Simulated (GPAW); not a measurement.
# How GaN absorbs and reflects light

Aim: the dielectric function of GaN, and the optical constants that follow from it. The cell comes from an older database entry, whose edges can differ from later determinations, mostly by under a per cent.

Calculated with GPAW 26.7.0; DFT, LDA, plane-wave PAW (GPAW data sets), scalar-relativistic, RPA, optical limit.

The database entry behind the starting cell differs from later determinations by our own check (about 0.3 % short, ideal inner coordinate), so it need not match the best structure at ambient conditions.

### 1. Set-up

It takes space group P6_3mc (No. 186, hexagonal). Conventional cell: a = 3.180 Å, b = 3.180 Å, c = 5.166 Å, α = 90.00°, β = 90.00°, γ = 120.00°. Nearest to Ga lie 4 N at 1.94 to 1.95 Å. N has 4 Ga at 1.94 to 1.95 Å nearest. Farther neighbours and most contacts between anions are not listed.

As a file:

```xyz
4
Lattice="3.1800 0.0000 0.0000 -1.5900 2.7540 0.0000 0.0000 0.0000 5.1660" Properties=species:S:1:pos:R:3 pbc="T T T"
Ga    1.5900    0.9180    2.5830
Ga    0.0000    1.8360    0.0000
N     1.5900    0.9180    4.5203
N     0.0000    1.8360    1.9373
```

### 2. Bands for the response

The response needs many more empty bands than the density does.

This step: DFT, LDA, plane-wave PAW (GPAW data sets), scalar-relativistic, bands at fixed density (GPAW 26.7.0).

File nscf.py:

```python
from ase.dft.bandgap import bandgap
from gpaw import GPAW, FermiDirac

calc = GPAW('gs.gpw').fixed_density(kpts={'size': (12, 12, 6), 'gamma': True}, nbands=49, convergence={'bands': 43},
                                    occupations=FermiDirac(0.001), txt='nscf.txt')
print('gap (eV)', bandgap(calc, output=None)[0])
print('direct gap (eV)', bandgap(calc, direct=True, output=None)[0])
print('top band over the Fermi level (eV)', min(calc.get_eigenvalues(kpt=k)[42] for k in range(len(calc.get_ibz_k_points()))) - calc.get_fermi_level())
calc.write('full.gpw', mode='all')
```

Command:

```sh
$ OMP_NUM_THREADS=1 python nscf.py
```

Numbers of over 12 decimals in the logs are rounded to 6 here.

What it wrote:

```text
Diagonalizing LCAO Hamiltonian
Converting LCAO to pw mode
convergence criteria:
- Maximum integral of absolute [eigenst]ate change: 4e-08 eV^2 / valence electron
maximum number of iterations: 150

SCF iterations
|iter     |      energy | eigst |  dens |
|iter:   1||             | +3.73 |       |
|iter:   2||             | +2.36 |       |
|iter:   3||             | +1.16 |       |
|iter:   4||             | -0.35 |       |
|iter:   5||             | -1.61 |       |
|iter:   6||             | -2.82 |       |
|iter:   7||             | -3.80 |       |
|iter:   8||             | -4.97 |       |
|iter:   9||             | -5.94 |       |
|iter:  10||             | -6.99 |       |
|iter:  11||             | -7.66c|       |
SCF steps: 11
  __  _  _
 | _ |_)|_||  |
 |__||  | ||/\| - 26.7.0

Versions:
  Python: 3.12.14
  ASE:    3.29.0
  Numpy:  2.5.5
  Scipy:  1.18.1
  Libxc:  7.0.0

Input parameters:
  mode=PW(ecut=500.0),
  convergence={'bands': 43},
  gpts=array([18, 18, 27]),
  kpts=MonkhorstPack(size=(12, 12, 6), gamma=True),
  maxiter=150,
  nbands=49,
  occupations=Occupations(name='fermi-dirac', width=0.001, fixmagmom=False),
  parallel={},
  xc=XC(name='LDA')

--- standard output ---
gap (eV) 1.969500
direct gap (eV) 1.969500
top band over the Fermi level (eV) 36.487122
```

Wall time 1.7 min (1 thread of Arm Neoverse V2, shared host); peak memory 0.26 GiB.

Numbers from this step:

- gap on the k-mesh: 1.969 eV
- direct gap on the mesh: 1.969 eV

### 3. Dielectric function, RPA

Local fields let the induced charge screen the field inside the cell, which as a rule lowers ε, most along directions where the density is uneven.

This step: DFT, LDA, plane-wave PAW (GPAW data sets), scalar-relativistic, RPA, optical limit (GPAW 26.7.0).

File df.py:

```python
from gpaw.response.df import DielectricFunction

df = DielectricFunction('full.gpw', frequencies={'type': 'nonlinear', 'domega0': 0.03, 'omega2': 8},
                        ecut=50,
                        eta=0.15,
                        nbands=43,
                        txt='df.txt')
for direction in ['x', 'z']:
    df.get_dielectric_function(xc='RPA', direction=direction, filename=f'df_{direction}.csv')
```

Command:

```sh
$ OMP_NUM_THREADS=1 python df.py
```

What it wrote:

```text
Using integrator: PointIntegrator
NonLinearFrequencyDescriptor(from 0.000 to 55.235 eV, 478 points)
Nonperiodic BCs:  [False False False]
Using integrator: PointIntegrator
NonLinearFrequencyDescriptor(from 0.000 to 55.235 eV, 478 points)
Nonperiodic BCs:  [False False False]

Calculating chi0 body with:
    Ground state adapter containing:
    Number of spins: 1
    Number of kpoints: 864
    Number of irreducible kpoints: 100
    Number of completely occupied states: 8
    Number of partially occupied states: 8

    Linear response parametrization:
    q_c: [0.0, 0.0, 0.0]
    Number of frequency points: 478
    Planewave cutoff: 50.0
    Number of bands: 43
    Number of planewaves: 35
    Broadening (eta): 0.15

Integrating chi0 body.

Symmetries of q_c:
    Direct symmetries (Uq -> q): 6
    Indirect symmetries (TUq -> q): 6
In total 12 allowed symmetries.

100 groups of equivalent kpoints. 88.425926% reduction.

Integral kind: spectral function

Calculating chi0 optical extensions with:
    Ground state adapter containing:
    Number of spins: 1
    Number of kpoints: 864
    Number of irreducible kpoints: 100
    Number of completely occupied states: 8
    Number of partially occupied states: 8

    Linear response parametrization:
    Number of frequency points: 478
    Planewave cutoff: 50.0
    Number of bands: 43
    Number of planewaves: 35
    Broadening (eta): 0.15
Integrating chi0 head and wings.

Symmetries of q_c:
    Direct symmetries (Uq -> q): 6
    Indirect symmetries (TUq -> q): 6
In total 12 allowed symmetries.

100 groups of equivalent kpoints. 88.425926% reduction.

Integral kind: spectral function wings
```

Run time: 13 s. Hardware: 1 thread; peak memory 0.23 GiB.

This step gave:

| Quantity | Value |
| --- | --- |
| electronic dielectric constant ε∞, mean over x, y and z (by symmetry where fewer were run) | 5.703 |
| main peak of Im epsilon, first axis | 6.362 eV |

Some rows of df_x.csv (energy; Re and Im without local fields; Re and Im with them):

```text
0.000000, 5.876445, -0.000000, 5.667095, -0.000000
0.429336, 5.905248, 0.020664, 5.696030, 0.020775
0.878195, 6.004241, 0.048024, 5.795688, 0.048441
1.347938, 6.220892, 0.103040, 6.014860, 0.104652
1.840057, 6.689550, 0.517942, 6.492526, 0.532103
2.356191, 6.812105, 0.521524, 6.610681, 0.536580
2.898142, 6.512268, 1.018185, 6.285413, 1.058079
3.467895, 6.277302, 1.491496, 5.993763, 1.572985
4.067647, 6.817073, 2.028518, 6.517284, 2.131153
4.699832, 7.979912, 2.093961, 7.622421, 2.182765
5.367152, 8.450521, 3.796533, 7.936621, 3.895530
6.072622, 7.118372, 5.831498, 6.343747, 5.882602
6.819608, 4.760067, 6.645502, 3.866676, 6.360498
7.611886, 3.605595, 7.419937, 2.814815, 6.633889
8.453705, 2.275803, 6.452077, 1.659620, 5.528587
9.349861, 1.240475, 5.275996, 0.818318, 4.183582
10.305790, 0.747295, 5.016678, 0.781855, 3.786902
11.327680, -1.058580, 6.578055, 0.613590, 5.224830
12.422601, -2.599430, 3.464068, -1.544143, 3.975872
13.598673, -1.619502, 1.931901, -1.309216, 2.153589
```

The Im ε has structure finer than the step of the table below, so its rows give means over 0.5 eV, whole bins alone (the curve runs from 0 to 14.0 eV). Peaks (eV: height): E ∥ x 6.39: 7.85, 8.70: 6.24, 11.56: 5.27; E ∥ z 2.70: 2.24, 5.87: 11.0, 6.49: 9.07, 7.50: 9.00, 10.81: 6.57.

Values under the direct gap are tails of Lorentzian lines. Table of Im ε by photon energy; means over each step:

| photon energy (eV) | E ∥ x | E ∥ z |
| --- | --- | --- |
| 0.5 | 0.0249 | 0.0250 |
| 1.0 | 0.0602 | 0.0591 |
| 1.5 | 0.166 | 0.142 |
| 2.0 | 0.610 | 0.612 |
| 2.5 | 1.01 | 1.17 |
| 3.0 | 1.42 | 1.17 |
| 3.5 | 1.62 | 1.77 |
| 4.0 | 1.95 | 2.17 |
| 4.5 | 1.98 | 2.07 |
| 5.0 | 3.24 | 3.36 |
| 5.5 | 4.85 | 4.66 |
| 6.0 | 6.35 | 8.38 |
| 6.5 | 7.17 | 7.97 |
| 7.0 | 6.53 | 6.53 |
| 7.5 | 6.57 | 7.84 |
| 8.0 | 6.57 | 5.04 |
| 8.5 | 5.73 | 4.19 |
| 9.0 | 5.15 | 3.90 |
| 9.5 | 4.41 | 3.99 |
| 10.0 | 4.01 | 3.68 |
| 10.5 | 3.91 | 4.42 |
| 11.0 | 4.44 | 6.07 |
| 11.5 | 5.23 | 6.33 |
| 12.0 | 4.63 | 5.12 |
| 12.5 | 3.82 | 3.31 |
| 13.0 | 2.96 | 2.39 |
| 13.5 | 2.18 | 2.02 |

The Re ε by photon energy:

| photon energy (eV) | E ∥ x | E ∥ z |
| --- | --- | --- |
| 0.0 | 5.67 | 5.77 |
| 0.5 | 5.71 | 5.81 |
| 1.0 | 5.84 | 5.95 |
| 1.5 | 6.13 | 6.23 |
| 2.0 | 6.18 | 6.68 |
| 2.5 | 6.94 | 7.15 |
| 3.0 | 6.67 | 6.18 |
| 3.5 | 6.03 | 6.85 |
| 4.0 | 6.64 | 6.82 |
| 4.5 | 6.90 | 6.94 |
| 5.0 | 7.29 | 7.49 |
| 5.5 | 8.38 | 10.0 |
| 6.0 | 5.99 | 3.54 |
| 6.5 | 3.93 | 3.71 |
| 7.0 | 3.87 | 3.07 |
| 7.5 | 2.95 | 1.49 |
| 8.0 | 1.49 | 0.442 |
| 8.5 | 1.62 | 0.461 |
| 9.0 | -0.203 | 1.17 |
| 9.5 | 0.676 | 1.37 |
| 10.0 | 0.284 | 1.12 |
| 10.5 | 0.880 | 3.29 |
| 11.0 | 0.981 | 0.910 |
| 11.5 | 0.0743 | -0.374 |
| 12.0 | -1.31 | -2.41 |
| 12.5 | -1.63 | -2.61 |
| 13.0 | -2.13 | -1.92 |
| 13.5 | -1.37 | -1.38 |

Refractive index n and extinction k against photon energy:

| photon energy (eV) | n, E ∥ x | k, E ∥ x | n, E ∥ z | k, E ∥ z |
| --- | --- | --- | --- | --- |
| 0.0 | 2.38 | 0 | 2.40 | 0 |
| 0.5 | 2.39 | 0.00513 | 2.41 | 0.00512 |
| 1.0 | 2.42 | 0.0121 | 2.44 | 0.0119 |
| 1.5 | 2.48 | 0.0293 | 2.50 | 0.0261 |
| 2.0 | 2.49 | 0.165 | 2.59 | 0.149 |
| 2.5 | 2.64 | 0.179 | 2.68 | 0.171 |
| 3.0 | 2.59 | 0.211 | 2.49 | 0.176 |
| 3.5 | 2.47 | 0.306 | 2.64 | 0.360 |
| 4.0 | 2.61 | 0.410 | 2.65 | 0.447 |
| 4.5 | 2.65 | 0.347 | 2.65 | 0.328 |
| 5.0 | 2.77 | 0.642 | 2.81 | 0.646 |
| 5.5 | 3.00 | 0.777 | 3.22 | 0.588 |
| 6.0 | 2.68 | 1.10 | 2.50 | 1.64 |
| 6.5 | 2.48 | 1.49 | 2.60 | 1.74 |
| 7.0 | 2.39 | 1.35 | 2.25 | 1.41 |
| 7.5 | 2.24 | 1.44 | 2.30 | 1.95 |
| 8.0 | 2.05 | 1.65 | 1.59 | 1.44 |
| 8.5 | 1.94 | 1.47 | 1.48 | 1.31 |
| 9.0 | 1.59 | 1.65 | 1.60 | 1.17 |
| 9.5 | 1.64 | 1.42 | 1.65 | 1.16 |
| 10.0 | 1.47 | 1.37 | 1.57 | 1.16 |
| 10.5 | 1.55 | 1.24 | 2.07 | 1.00 |
| 11.0 | 1.64 | 1.30 | 1.84 | 1.57 |
| 11.5 | 1.63 | 1.61 | 1.73 | 1.84 |
| 12.0 | 1.33 | 1.76 | 1.26 | 2.00 |
| 12.5 | 1.12 | 1.70 | 0.870 | 1.83 |
| 13.0 | 0.858 | 1.69 | 0.731 | 1.57 |
| 13.5 | 0.772 | 1.40 | 0.721 | 1.38 |

Values under the direct gap are tails of Lorentzian lines. Loss function −Im 1/ε at q → 0 against energy loss; read off at these points:

| energy loss (eV) | E ∥ x | E ∥ z |
| --- | --- | --- |
| 0.00 | 0 | 0 |
| 0.50 | 7.5e-4 | 7.3e-4 |
| 1.00 | 0.00172 | 0.00164 |
| 1.50 | 0.00386 | 0.00336 |
| 2.00 | 0.0211 | 0.0171 |
| 2.50 | 0.0192 | 0.0176 |
| 3.00 | 0.0239 | 0.0225 |
| 3.50 | 0.0392 | 0.0376 |
| 4.00 | 0.0440 | 0.0455 |
| 4.50 | 0.0361 | 0.0340 |
| 5.00 | 0.0541 | 0.0524 |
| 5.50 | 0.0506 | 0.0330 |
| 6.00 | 0.0834 | 0.103 |
| 6.50 | 0.105 | 0.0947 |
| 7.00 | 0.114 | 0.128 |
| 7.50 | 0.128 | 0.108 |
| 8.00 | 0.141 | 0.217 |
| 8.50 | 0.162 | 0.254 |
| 9.00 | 0.190 | 0.243 |
| 9.22 | 0.245 | 0.221 |
| 9.50 | 0.210 | 0.232 |
| 10.00 | 0.247 | 0.251 |
| 10.17 | 0.265 | 0.254 |
| 10.50 | 0.247 | 0.148 |
| 11.00 | 0.223 | 0.169 |
| 11.50 | 0.190 | 0.156 |
| 12.00 | 0.198 | 0.161 |
| 12.50 | 0.222 | 0.188 |
| 13.00 | 0.224 | 0.257 |
| 13.50 | 0.329 | 0.339 |
| 13.77 | 0.361 | 0.351 |

The Im ε, E ∥ x has structure finer than the step of the table below, so its rows give means over 0.5 eV, whole bins alone (the curve runs from 0 to 14.0 eV). Peaks (eV: height): without local fields 6.39: 8.01, 7.79: 7.73, 8.70: 7.30, 11.25: 6.66; with local fields 6.39: 7.85, 8.70: 6.24, 11.56: 5.27.

Values under the direct gap are tails of Lorentzian lines. The Im ε, E ∥ x by photon energy; means over each step:

| photon energy (eV) | without local fields | with local fields |
| --- | --- | --- |
| 0.5 | 0.0247 | 0.0249 |
| 1.0 | 0.0596 | 0.0602 |
| 1.5 | 0.162 | 0.166 |
| 2.0 | 0.592 | 0.610 |
| 2.5 | 0.981 | 1.01 |
| 3.0 | 1.36 | 1.42 |
| 3.5 | 1.54 | 1.62 |
| 4.0 | 1.86 | 1.95 |
| 4.5 | 1.89 | 1.98 |
| 5.0 | 3.11 | 3.24 |
| 5.5 | 4.76 | 4.85 |
| 6.0 | 6.29 | 6.35 |
| 6.5 | 7.33 | 7.17 |
| 7.0 | 6.92 | 6.53 |
| 7.5 | 7.26 | 6.57 |
| 8.0 | 7.39 | 6.57 |
| 8.5 | 6.65 | 5.73 |
| 9.0 | 6.06 | 5.15 |
| 9.5 | 5.53 | 4.41 |
| 10.0 | 5.13 | 4.01 |
| 10.5 | 5.25 | 3.91 |
| 11.0 | 6.07 | 4.44 |
| 11.5 | 6.11 | 5.23 |
| 12.0 | 4.45 | 4.63 |
| 12.5 | 3.34 | 3.82 |
| 13.0 | 2.44 | 2.96 |
| 13.5 | 1.94 | 2.18 |

Optical constants at common wavelengths, from n + ik = √ε:

| wavelength (nm) | n x | k x | R (%) x | 1/α x | n z | k z | R (%) z | 1/α z |
| --- | --- | --- | --- | --- | --- | --- | --- | --- |
| 1550 | 2.40 | 0.009 | 17.0 | 14 µm | 2.42 | 0.009 | 17.3 | 14 µm |
| 1064 | 2.43 | 0.016 | 17.4 | 5.4 µm | 2.45 | 0.015 | 17.7 | 5.6 µm |
| 633 | 2.52 | 0.165 | 18.8 | 306 nm | 2.59 | 0.124 | 19.8 | 407 nm |
| 450 | 2.51 | 0.296 | 19.0 | 121 nm | 2.51 | 0.426 | 19.6 | 84 nm |
| 405 | 2.63 | 0.246 | 20.6 | 131 nm | 2.54 | 0.164 | 19.1 | 196 nm |
| 365 | 2.46 | 0.357 | 18.7 | 81 nm | 2.65 | 0.332 | 21.1 | 87 nm |
| 308 | 2.60 | 0.413 | 20.8 | 59 nm | 2.64 | 0.454 | 21.5 | 54 nm |

Below the direct gap, k and the depth come from the tails of the Lorentzian lines, not from transitions.

Rows near the edge hang on the gap, which this functional as a rule makes too small, and phonon-assisted absorption is left out.

At 1064 nm the birefringence n(z) − n(x) is +0.022: the crystal is uniaxial positive at this level.

### 4. Summary of results

- electronic dielectric constant ε∞, mean over x, y and z (by symmetry where fewer were run) (RPA): 5.70
- main peak of Im epsilon, first axis: 6.36 eV

At this level (LDA, RPA) GaN has a mean ε∞ = 5.70 and n = 2.40 at 1550 nm (E ∥ x), and Im ε peaks at 6.4 eV (E ∥ x). On the mesh the gap is 1.97 eV and the least direct gap 1.97 eV. Local fields change the static value along x from 5.88 to 5.67 (-4 %). Distinct maxima of Im ε, read by a parabola through the highest points, lie at 5.82 eV (6.6), 6.36 eV (7.9), 7.15 eV (6.9) and 7.82 eV (6.9) for E ∥ x. The static values by axis are 5.67 (x), 5.77 (z). At 1064 nm the birefringence n(z) − n(x) is +0.022: the crystal is uniaxial positive at this level. Excitons and phonon-assisted transitions are missing; LDA gaps are as a rule too small, which pulls the onset down and ε∞ up. The sum runs over mesh points, so small or evenly spaced maxima can still be ripples of the mesh.

[Machine, clock and banner lines and Python warnings are left out of the logs.]

[Logs are printed without paths, hosts, clocks, repeated set-up lines and the standing remarks that a program may print on its own settings, such as how far it seeks lower states.]

[Hosts, paths, dates, database ids (printed as entryN), source tags and the programs' standing remarks are cut or masked in the printed files.]
